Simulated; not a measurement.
# SnPS3 (Pc): converging the G0W0 gap

Wanted: a G0W0 gap for SnPS3 (Pc) that is converged in bands and cutoff, or an estimate of the limit.

Method: G0W0 on LDA, plane waves, PAW.

### 1. The starting structure

It takes space group Pc (No. 7, monoclinic). Conventional cell: a = 6.513 Å, b = 7.488 Å, c = 11.310 Å, α = 90.00°, β = 124.00°, γ = 90.00°. Nearest to Sn lie 6 S at 2.88 to 3.17 Å. Nearest to Sn lie 5 S at 2.80 to 3.05 Å. Nearest to P lie 3 S at 2.01 to 2.03 Å and 1 P at 2.20 Å. Nearest to P lie 3 S at 2.02 to 2.04 Å and 1 P at 2.20 Å. Nearest to S lie 1 P at 2.02 Å and 2 Sn at 2.83 to 3.08 Å. Nearest to S lie 1 P at 2.02 Å and 2 Sn at 2.88 to 3.17 Å. Farther neighbours and most contacts between anions are not listed.

The cell and positions come from the Crystallography Open Database and are kept as given unless a step says otherwise.

### 2. 742 empty bands, screening to 80 eV

Now the one-shot GW correction: screening in the RPA, then the self-energy of the levels asked for. This step takes hard PAW files.

input.yaml reads:

```yaml
crystal:
  lattice:
    - [6.513, 0.0, 0.0]
    - [0.0, 7.488, 0.0]
    - [-6.3247841141, 0.0, 9.3761110691]
  atoms:
    - { symbol: Sn, position: [0.8046, 0.3856, 0.527] }
    - { symbol: Sn, position: [0.8046, 0.6144, 0.027] }
    - { symbol: Sn, position: [0.2409, 0.1245, 0.0279] }
    - { symbol: Sn, position: [0.2409, 0.8755, 0.5279] }
    - { symbol: P, position: [0.8728, 0.8608, 0.6836] }
    - { symbol: P, position: [0.8728, 0.1392, 0.1836] }
    - { symbol: P, position: [0.1266, 0.6447, 0.8174] }
    - { symbol: P, position: [0.1266, 0.3553, 0.3174] }
    - { symbol: S, position: [0.1021, 0.0517, 0.6942] }
    - { symbol: S, position: [0.1021, 0.9483, 0.1942] }
    - { symbol: S, position: [0.9025, 0.448, 0.805] }
    - { symbol: S, position: [0.9025, 0.552, 0.305] }
    - { symbol: S, position: [0.7038, 0.9462, 0.7788] }
    - { symbol: S, position: [0.7038, 0.0538, 0.2788] }
    - { symbol: S, position: [0.3652, 0.7437, 0.0149] }
    - { symbol: S, position: [0.3652, 0.2563, 0.5149] }
    - { symbol: S, position: [0.6407, 0.7511, 0.4898] }
    - { symbol: S, position: [0.6407, 0.2489, 0.9898] }
    - { symbol: S, position: [0.2859, 0.5633, 0.7147] }
    - { symbol: S, position: [0.2859, 0.4367, 0.2147] }
kpoints:
  mp_grid: { grid: [4, 2, 2] }
hamiltonian:
  xc: lda
  pseudopotentials: { kind: paw, source: dft }
scf:
  occupations: { method: fixed }
gw:
  n_empty_bands: 742
  ecut_chi: 80.0
  qp_bands: [v4, c4]
  qp_kpoints: band_edges
  screening: { model: contour_deformation }
```

Started as:

```bash
dft run input.yaml --threads 16 --pin off --max-ram 92160MiB --backend cuda --events-out ev --progress --plain --runs-dir out --devices 1 --max-vram 157GiB
```

Numbers of over 12 decimals in the logs are rounded to 6 here.

Output:

```text
GPUs: using 1 of 1 available (devices: 1).
Engine: dft, aarch64-unknown-linux-gnu
Pseudopotentials: kind: paw
Pseudopotential: Sn, paw, valence charge 22, recommended cutoff 640 eV (normal), Sn.paw
Pseudopotential: P, paw, valence charge 5, recommended cutoff 600 eV (normal), P.paw
Pseudopotential: S, paw, valence charge 6, recommended cutoff 510 eV (normal), S.paw
Functional definition: SPW92
  exchange = slater_x
  correlation = pw_c
[...]
Crystal: 20 atoms, lattice volume = 457.267 Å³
Basis set: ecut = 640 eV, 16837 PW (Γ)
Bands: 110, of which v1, the nominal top of the filled ones, is band 90 counted from 1 (89 counted from 0)
Symmetry: 2 space group operations
Space group: Pc (ITA 7), of the structure as read, at distance tolerance 7.7e-5 Å
k-points: 12 of 16 (time reversal used)
Non-local potential: Sn, projectors of the file, l = 0: 3, l = 1: 3, l = 2: 3, l = 3: 2
Non-local potential: P, projectors of the file, l = 0: 2, l = 1: 2, l = 2: 1
Non-local potential: S, projectors of the file, l = 0: 2, l = 1: 2, l = 2: 2
PAW form: soft (Blöchl's): semilocal exchange-correlation on the pseudo side does not see the compensation charge
PAW frozen core: Sn, regenerated for the run's functional, and the local potential with it (the file was generated under x = pbe(κ = 0.804, μ = 0.219515), c = pbe(β = 0.066725))
PAW frozen core: P, regenerated for the run's functional, and the local potential with it (the file was generated under x = pbe(κ = 0.804, μ = 0.219515), c = pbe(β = 0.066725))
PAW frozen core: S, regenerated for the run's functional, and the local potential with it (the file was generated under x = pbe(κ = 0.804, μ = 0.219515), c = pbe(β = 0.066725))
PAW one-centre angular grid: Sn, 590 points (default); XC on 64 Gauss nodes
PAW one-centre angular grid: P, 110 points (default); XC on 64 Gauss nodes
PAW one-centre angular grid: S, 110 points (default); XC on 64 Gauss nodes
Initial density: superposition of atomic densities (chi_scale 0.1, normalization cell, long waves kept (reshape's long-wave potential 0.02 eV rms))
Initial wavefunctions: pseudopotential atomic-orbital guess
[...]
Functional: x = slater, c = lda
SCF iter   1: F=—  HF=-51669.089224 eV  |F-HF|=—  |Δ(HF+E_count)|=         —  Δρ=3.82e-2  dr2=5.64e0  ethr=3.10e-3  ⟨swp⟩=5.2  Hψ=4901  notcnv=0  defer=206
preconditioner: auto → Resta (q_TF=auto, 2.336 Å⁻¹)  ε∞=4.8  [insulator: Δε(μ)=1.833 eV  Ē_g=9.267 eV  n_scr=96 (ndim 8)  ℏωp=18.0 eV  f_vac=0.005  ε∞_Penn≈4.8]
SCF iter   2: F=—  HF=-51667.439429 eV  |F-HF|=—  |Δ(HF+E_count)|=    1.65e0  Δρ=1.88e-2  dr2=1.39e0  ethr=3.10e-3  ⟨swp⟩=2.0  Hψ=2445  notcnv=0  defer=207
SCF iter   3: F=—  HF=-51666.977513 eV  |F-HF|=—  |Δ(HF+E_count)|=   4.62e-1  Δρ=3.41e-3  dr2=6.38e-2  ethr=7.74e-4  ⟨swp⟩=3.0  Hψ=1719  notcnv=0  defer=216
SCF iter   4: F=—  HF=-51666.964642 eV  |F-HF|=—  |Δ(HF+E_count)|=   1.29e-2  Δρ=9.54e-4  dr2=4.68e-3  ethr=3.54e-5  ⟨swp⟩=3.2  Hψ=2181  notcnv=0  defer=216
SCF iter   5: F=—  HF=-51666.964684 eV  |F-HF|=—  |Δ(HF+E_count)|=   4.13e-5  Δρ=2.14e-4  dr2=3.47e-4  ethr=2.60e-6  ⟨swp⟩=2.3  Hψ=1842  notcnv=0  defer=216
SCF iter   6: F=—  HF=-51666.964748 eV  |F-HF|=—  |Δ(HF+E_count)|=   6.40e-5  Δρ=7.28e-5  dr2=4.08e-5  ethr=1.93e-7  ⟨swp⟩=2.0  Hψ=1737  notcnv=0  defer=216
SCF iter   7: F=—  HF=-51666.964747 eV  |F-HF|=—  |Δ(HF+E_count)|=   6.17e-7  Δρ=2.55e-5  dr2=4.41e-6  ethr=2.27e-8  ⟨swp⟩=2.0  Hψ=1870  notcnv=0  defer=215
SCF iter   8: F=—  HF=-51666.964747 eV  |F-HF|=—  |Δ(HF+E_count)|=   1.80e-7  Δρ=6.84e-6  dr2=3.03e-7  ethr=2.45e-9  ⟨swp⟩=2.0  Hψ=1760  notcnv=0  defer=215
SCF iter   9: F=-51666.964747 eV  HF=-51666.964747 eV  |F-HF|=2.56e-8  |Δ(HF+E_count)|=   5.30e-8  Δρ=2.33e-6  dr2=4.19e-8  ethr=5.56e-11  ⟨swp⟩=15.3  Hψ=7645  notcnv=0
SCF 1 converged in 9 iterations: F = -51666.964747 eV  dr2 = 4.19e-8
  greatest PAW one-centre occupation: 1.001 electrons in one spin orbital (limit 2), on the Sn atom at site 1 (counted from 0), in its partial waves of l = 0
[...]
NSCF: frozen V_eff on 12 k-points
[...]
SCF converged after 9 iterations
[...]
4    94      8.9814    -8.6449    -4.0294   -13.3552  0.7646     9.6708     9.6623  root
     5    87      5.6609   -17.4495     1.9648   -15.2981  0.7409     5.4737     5.4743  root
     5    88      5.7198   -17.0046     1.6322   -15.2323  0.7462     5.5793     5.5796  root
     5    89      5.7240   -17.4580     2.0109   -15.2500  0.7400     5.5262     5.5269  root
     5    90      5.9524   -17.0505     1.4930   -15.4424  0.7491     5.8370     5.8373  root
     5    91      8.0890    -8.4358    -3.5702   -12.5875  0.7755     8.6753     8.6706  root
     5    92      8.5492    -8.6081    -3.6753   -12.8825  0.7732     9.1537     9.1483  root
     5    93      8.7083    -8.3646    -3.8532   -12.8354  0.7684     9.3323     9.3259  root
     5    94      8.7407    -8.5051    -3.9247   -13.0772  0.7682     9.3952     9.3882  root
     6    87      5.5854   -17.0127     1.7806   -15.0724  0.7447     5.4253     5.4257  root
     6    88      5.6712   -16.9628     1.6821   -15.1349  0.7462     5.5250     5.5254  root
     6    89      5.8155   -16.8383     1.5216   -15.1880  0.7489     5.6866     5.6868  root
     6    90      5.8894   -16.9946     1.6013   -15.2612  0.7471     5.7571     5.7574  root
     6    91      8.4852    -8.6465    -3.7313   -12.9843  0.7716     9.0972     9.0916  root
     6    92      8.4954    -8.4041    -3.7186   -12.7087  0.7733     9.0867     9.0815  root
     6    93      8.8766    -8.9629    -3.8011   -13.4024  0.7670     9.5219     9.5150  root
     6    94      9.0337    -8.7762    -3.8901   -13.3099  0.7644     9.6848     9.6774  root
     7    87      5.5417   -17.3874     2.1844   -14.9716  0.7368     5.3093     5.3102  root
     7    88      5.5497   -17.4911     2.2449   -15.0031  0.7362     5.3055     5.3066  root
     7    89      6.0741   -17.0389     1.3980   -15.5539  0.7514     5.9871     5.9872  root
     7    90      6.1219   -16.9910     1.3559   -15.5487  0.7525     6.0354     6.0355  root
     7    91      8.3277    -8.5957    -3.5963   -12.7706  0.7742     8.9112     8.9063  root
     7    92      8.3742    -8.7126    -3.6119   -12.9138  0.7725     8.9686     8.9635  root
     7    93      8.8877    -8.8778    -3.9404   -13.4847  0.7657     9.5618     9.5541  root
[...]
11    87      5.5545   -17.5149     2.2164   -15.0710  0.7356     5.3260     5.3269  root
    11    88      5.5545   -17.5149     2.2164   -15.0710  0.7356     5.3260     5.3269  root
    11    89      5.8630   -17.0111     1.6344   -15.2347  0.7480     5.7206     5.7209  root
    11    90      5.8630   -17.0111     1.6344   -15.2347  0.7480     5.7206     5.7209  root
    11    91      8.6567    -8.8797    -3.6520   -13.1100  0.7703     9.2403     9.2350  root
    11    92      8.6567    -8.8797    -3.6520   -13.1100  0.7703     9.2403     9.2350  root
    11    93      8.9508    -8.6385    -3.9400   -13.2296  0.7650     9.6095     9.6019  root
    11    94      8.9508    -8.6385    -3.9400   -13.2296  0.7650     9.6095     9.6019  root
```

Run time: 40 s. Hardware: 1 × NVIDIA GB200 with 16 threads of Arm Neoverse V2, shared host; peak memory 6.8 GiB.

This step gave:

- bands summed: 832
- RPA ε∞ on this mesh (eigenvalues): 8.042, 8.762, 9.269
- plane waves in the screening matrix: 735
- q-points in the mesh: 16
- G0W0 gap on the mesh: 2.455 eV
- k of the valence top: 0, -0.5, 0
- k of the conduction bottom: -0.5, 0, 0
- starting gap on the mesh: 1.799 eV
- Z at the valence top: 0.7514
- Z at the conduction bottom: 0.7749
- least direct G0W0 gap on the computed points: 2.600 eV

The gap on the mesh goes from 1.80 eV to 2.45 eV, a correction of +0.66 eV. Between the two edge states, bare exchange in place of the xc potential would open the gap by 5.49 eV, and correlation takes back 4.84 eV.

### 3. 1539 empty bands, screening to 130 eV

Bands and screening cutoff are moved together, since each hides the error of the other.

Changes to input.yaml since step 2:

```diff
@@ -34,4 +34,4 @@
 gw:
-  n_empty_bands: 742
-  ecut_chi: 80.0
+  n_empty_bands: 1539
+  ecut_chi: 130.0
   qp_bands: [v4, c4]
```

Output:

```text
GPUs: using 1 of 1 available (devices: 1).
[...]
Crystal: 20 atoms, lattice volume = 457.267 Å³
Basis set: ecut = 640 eV, 16837 PW (Γ)
Bands: 110, of which v1, the nominal top of the filled ones, is band 90 counted from 1 (89 counted from 0)
[... 1 set-up line as in the run before ...]
[...]
k-points: 12 of 16 (time reversal used)
[...]
SCF iter   1: F=—  HF=-51669.089224 eV  |F-HF|=—  |Δ(HF+E_count)|=         —  Δρ=3.82e-2  dr2=5.64e0  ethr=3.10e-3  ⟨swp⟩=5.2  Hψ=4901  notcnv=0  defer=206
[...]
SCF iter   9: F=-51666.964747 eV  HF=-51666.964747 eV  |F-HF|=2.56e-8  |Δ(HF+E_count)|=   5.30e-8  Δρ=2.33e-6  dr2=4.19e-8  ethr=5.56e-11  ⟨swp⟩=15.3  Hψ=7645  notcnv=0
SCF 1 converged in 9 iterations: F = -51666.964747 eV  dr2 = 4.19e-8
[...]
NSCF: frozen V_eff on 12 k-points
[...]
SCF converged after 9 iterations
[...]
4    94      8.9814    -8.6449    -4.2111   -13.3552  0.7627     9.4849     9.4806  root
     5    87      5.6609   -17.4495     1.7344   -15.2981  0.7379     5.2408     5.2440  root
     5    88      5.7198   -17.0046     1.4032   -15.2323  0.7434     5.3484     5.3507  root
     5    89      5.7240   -17.4580     1.7833   -15.2500  0.7370     5.2960     5.2993  root
     5    90      5.9524   -17.0505     1.2582   -15.4424  0.7462     5.6006     5.6025  root
     5    91      8.0890    -8.4358    -3.7353   -12.5875  0.7741     8.5078     8.5054  root
     5    92      8.5492    -8.6081    -3.8489   -12.8825  0.7716     8.9773     8.9747  root
     5    93      8.7083    -8.3646    -4.0264   -12.8354  0.7668     9.1559     9.1527  root
[...]
11    91      8.6567    -8.8797    -3.8335   -13.1100  0.7686     9.0559     9.0535  root
    11    92      8.6567    -8.8797    -3.8335   -13.1100  0.7686     9.0559     9.0535  root
    11    93      8.9508    -8.6385    -4.1198   -13.2296  0.7631     9.4259     9.4222  root
    11    94      8.9508    -8.6385    -4.1198   -13.2296  0.7631     9.4259     9.4222  root
```

The job ended after 1.9 min (1 × NVIDIA GB200 with 16 threads; peak memory 12 GiB; 6.8 min of CPU time).

This step gave:

```
bands summed                                 : 1629
RPA ε∞ on this mesh (eigenvalues)            : 8.005, 8.729, 9.235
plane waves in the screening matrix          : 1537
q-points in the mesh                         : 16
G0W0 gap on the mesh                         : 2.528 eV
k of the valence top                         : 0, -0.5, 0
k of the conduction bottom                   : -0.5, 0, 0
starting gap on the mesh                     : 1.799 eV
Z at the valence top                         : 0.7485
Z at the conduction bottom                   : 0.7733
least direct G0W0 gap on the computed points : 2.670 eV
```

Against the run with 4×2×2 mesh, 742 empty bands, screening to 80 eV, hard PAW files, the gap moves by +0.07 eV.

### 4. 2936 empty bands, screening to 200 eV

Changes to input.yaml since step 3:

```diff
@@ -34,4 +34,4 @@
 gw:
-  n_empty_bands: 1539
-  ecut_chi: 130.0
+  n_empty_bands: 2936
+  ecut_chi: 200.0
   qp_bands: [v4, c4]
```

Output:

```text
GPUs: using 1 of 1 available (devices: 1).
[...]
Crystal: 20 atoms, lattice volume = 457.267 Å³
Basis set: ecut = 640 eV, 16837 PW (Γ)
Bands: 110, of which v1, the nominal top of the filled ones, is band 90 counted from 1 (89 counted from 0)
[... 1 set-up line as in the run before ...]
[...]
k-points: 12 of 16 (time reversal used)
[...]
5    92      8.5492    -8.6081    -3.9373   -12.8825  0.7711     8.8879     8.8863  root
     5    93      8.7083    -8.3646    -4.1136   -12.8354  0.7663     9.0676     9.0655  root
[...]
11    91      8.6567    -8.8797    -3.9276   -13.1100  0.7680     8.9608     8.9595  root
    11    92      8.6567    -8.8797    -3.9276   -13.1100  0.7680     8.9608     8.9595  root
    11    93      8.9508    -8.6385    -4.2162   -13.2296  0.7626     9.3281     9.3258  root
    11    94      8.9508    -8.6385    -4.2162   -13.2296  0.7626     9.3281     9.3258  root
[key lines of the parts left out:]
SCF converged after 9 iterations
```

Elapsed: 6 min, on 1 × NVIDIA GB200 with 16 threads; peak memory 27 GiB.

This step gave:

* bands summed: 3026
* RPA ε∞ on this mesh (eigenvalues): 8.002, 8.726, 9.232
* plane waves in the screening matrix: 2947
* G0W0 gap on the mesh: 2.583 eV
* k of the valence top: 0, -0.5, 0
* k of the conduction bottom: -0.5, 0, 0
* starting gap on the mesh: 1.799 eV
* least direct G0W0 gap on the computed points: 2.723 eV

Against the run with 4×2×2 mesh, 1539 empty bands, screening to 130 eV, hard PAW files, the gap moves by +0.05 eV.

### 5. Changing the k mesh: 4×4×2 mesh, 742 empty bands, screening to 80 eV, hard PAW files

Only the mesh changes. It samples the long-range screening, which converges on its own terms. Bands and cutoff differ from the step before, so it is read against an earlier run that matches them.

Changes to input.yaml since step 4:

```diff
@@ -27,3 +27,3 @@
 kpoints:
-  mp_grid: { grid: [4, 2, 2] }
+  mp_grid: { grid: [4, 4, 2] }
 hamiltonian:
@@ -34,4 +34,4 @@
 gw:
-  n_empty_bands: 2936
-  ecut_chi: 200.0
+  n_empty_bands: 742
+  ecut_chi: 80.0
   qp_bands: [v4, c4]
```

Output:

```text
GPUs: using 1 of 1 available (devices: 1).
[...]
concurrent solve slots: 9 of 16 are kept, ahead of what memory takes: no pass of the eigensolver takes more rounds on 9
[...]
Crystal: 20 atoms, lattice volume = 457.267 Å³
Basis set: ecut = 640 eV, 16837 PW (Γ)
Bands: 110, of which v1, the nominal top of the filled ones, is band 90 counted from 1 (89 counted from 0)
[... 1 set-up line as in the run before ...]
[...]
k-points: 18 of 32 (time reversal used)
[...]
11    92      8.3741    -8.7191    -3.6058   -12.9138  0.7725     8.9682     8.9631  root
    11    93      8.8883    -8.9044    -3.9148   -13.4834  0.7660     9.5602     9.5525  root
[...]
17    91      8.6569    -8.8924    -3.6408   -13.1103  0.7703     9.2392     9.2339  root
    17    92      8.6569    -8.8924    -3.6408   -13.1103  0.7703     9.2392     9.2339  root
    17    93      8.9514    -8.6471    -3.9310   -13.2289  0.7652     9.6098     9.6022  root
    17    94      8.9514    -8.6471    -3.9310   -13.2289  0.7652     9.6098     9.6022  root
[key lines of the parts left out:]
SCF converged after 9 iterations
```

It took 93 s on 1 × NVIDIA GB200 with 16 threads; peak memory 7.9 GiB.

This step gave:

```
bands summed                                 : 832
RPA ε∞ on this mesh (eigenvalues)            : 8.324, 8.784, 9.347
plane waves in the screening matrix          : 735
G0W0 gap on the mesh                         : 2.335 eV
k of the valence top                         : 0, 0.25, 0
k of the conduction bottom                   : -0.5, 0.25, 0
starting gap on the mesh                     : 1.699 eV
least direct G0W0 gap on the computed points : 2.588 eV
```

Against the run with 4×2×2 mesh, 742 empty bands, screening to 80 eV, hard PAW files, the gap moves by −0.12 eV, while the start moved by −0.10 eV. A band edge is found at another k point on this mesh.

### 6. Side by side

Times are wall times on 1 × NVIDIA GB200 with 16 threads of Arm Neoverse V2, shared host, good to a factor of about two.

| mesh | files | frequency | bands summed | cutoff (eV) | start (eV) | G0W0 (eV) | time | host memory (GiB) |
| --- | --- | --- | --- | --- | --- | --- | --- | --- |
| 4×2×2 | hard PAW | contour deformation | 832 | 80 | 1.799 | 2.455 | 40 s | 6.8 |
| 4×2×2 | hard PAW | contour deformation | 1629 | 130 | 1.799 | 2.528 | 1.9 min | 12 |
| 4×2×2 | hard PAW | contour deformation | 3026 | 200 | 1.799 | 2.583 | 6 min | 27 |
| 4×4×2 | hard PAW | contour deformation | 832 | 80 | 1.699 | 2.335 | 93 s | 7.9 |

How the two edges are built up, in eV (the quasiparticle level is the starting level plus Σx plus Σc less Vxc):

| run | edge | start | Σx | Σc | Vxc | Z | QP |
| --- | --- | --- | --- | --- | --- | --- | --- |
| 832 bands | valence top | 6.12 | -17.07 | 1.38 | -15.60 | 0.75 | 6.04 |
| 832 bands | conduction bottom | 7.92 | -8.64 | -3.46 | -12.67 | 0.77 | 8.49 |
| 1629 bands | valence top | 6.12 | -17.07 | 1.14 | -15.60 | 0.75 | 5.79 |
| 1629 bands | conduction bottom | 7.92 | -8.64 | -3.63 | -12.67 | 0.77 | 8.32 |
| 3026 bands | valence top | 6.12 | -17.07 | 1.00 | -15.60 | 0.75 | 5.65 |
| 3026 bands | conduction bottom | 7.92 | -8.64 | -3.71 | -12.67 | 0.77 | 8.24 |

### 7. Summary of results

| Quantity | Value |
| --- | --- |
| 832 bands, 80 eV | 2.455 eV |
| 1629 bands, 130 eV | 2.528 eV |
| 3026 bands, 200 eV | 2.583 eV |
| estimated limit in bands and cutoff | 2.65 eV |
| mesh and start | 4×2×2, LDA |

What this shows: A line in one over the bands through the two highest rungs gives 2.65 eV, +0.06 eV from the top rung; the pair below gives 2.61 eV, so the estimate is still climbing. The rungs stand 0.19 eV (832 bands), 0.12 eV (1629 bands) and 0.06 eV (3026 bands) from it. From 832 to 3026 bands the gap moves by +0.13 eV while the time grows 8.9-fold. Σc changes by −0.38 eV at the valence top and −0.25 eV at the conduction bottom, so the levels themselves move more than the gap between them. On the 4×4×2 mesh in place of 4×2×2 the gap differs by −0.12 eV, of which −0.10 eV is already in the start. The cheapest rung within 0.1 eV of this estimate is that with 3026 bands (6 min). The 4×2×2 mesh misses a band edge: on 4×4×2 the LDA gap is 1.70 eV, so these values are not the fundamental gap, which lies some 0.10 eV lower. The 4×2×2 mesh is coarse for this cell (its supercell is 15 Å along the shortest edge). The RPA ε∞ on it, from the LDA start, is 8.00, 8.73 and 9.23; such meshes misread the long-range screening, most where the gap is narrow. The many-body steps are scalar-relativistic: spin-orbit coupling is not in them.

[Paths, hosts, dates, memory and timing lines, banners, echoed tables and standing remarks are left out of the program output.]

[Logs are printed without paths, hosts, clocks, repeated set-up lines and the standing remarks that a program may print on its own settings, such as how far it seeks lower states.]

[Runs of the session that timed out or met a known fault of the program may be left out.]

[Cells called generated may have been cut or substituted from an entry of the Crystallography Open Database or the Materials Project.]

[Hosts, paths, dates, database ids (printed as entryN), source tags and the programs' standing remarks are cut or masked in the printed files.]
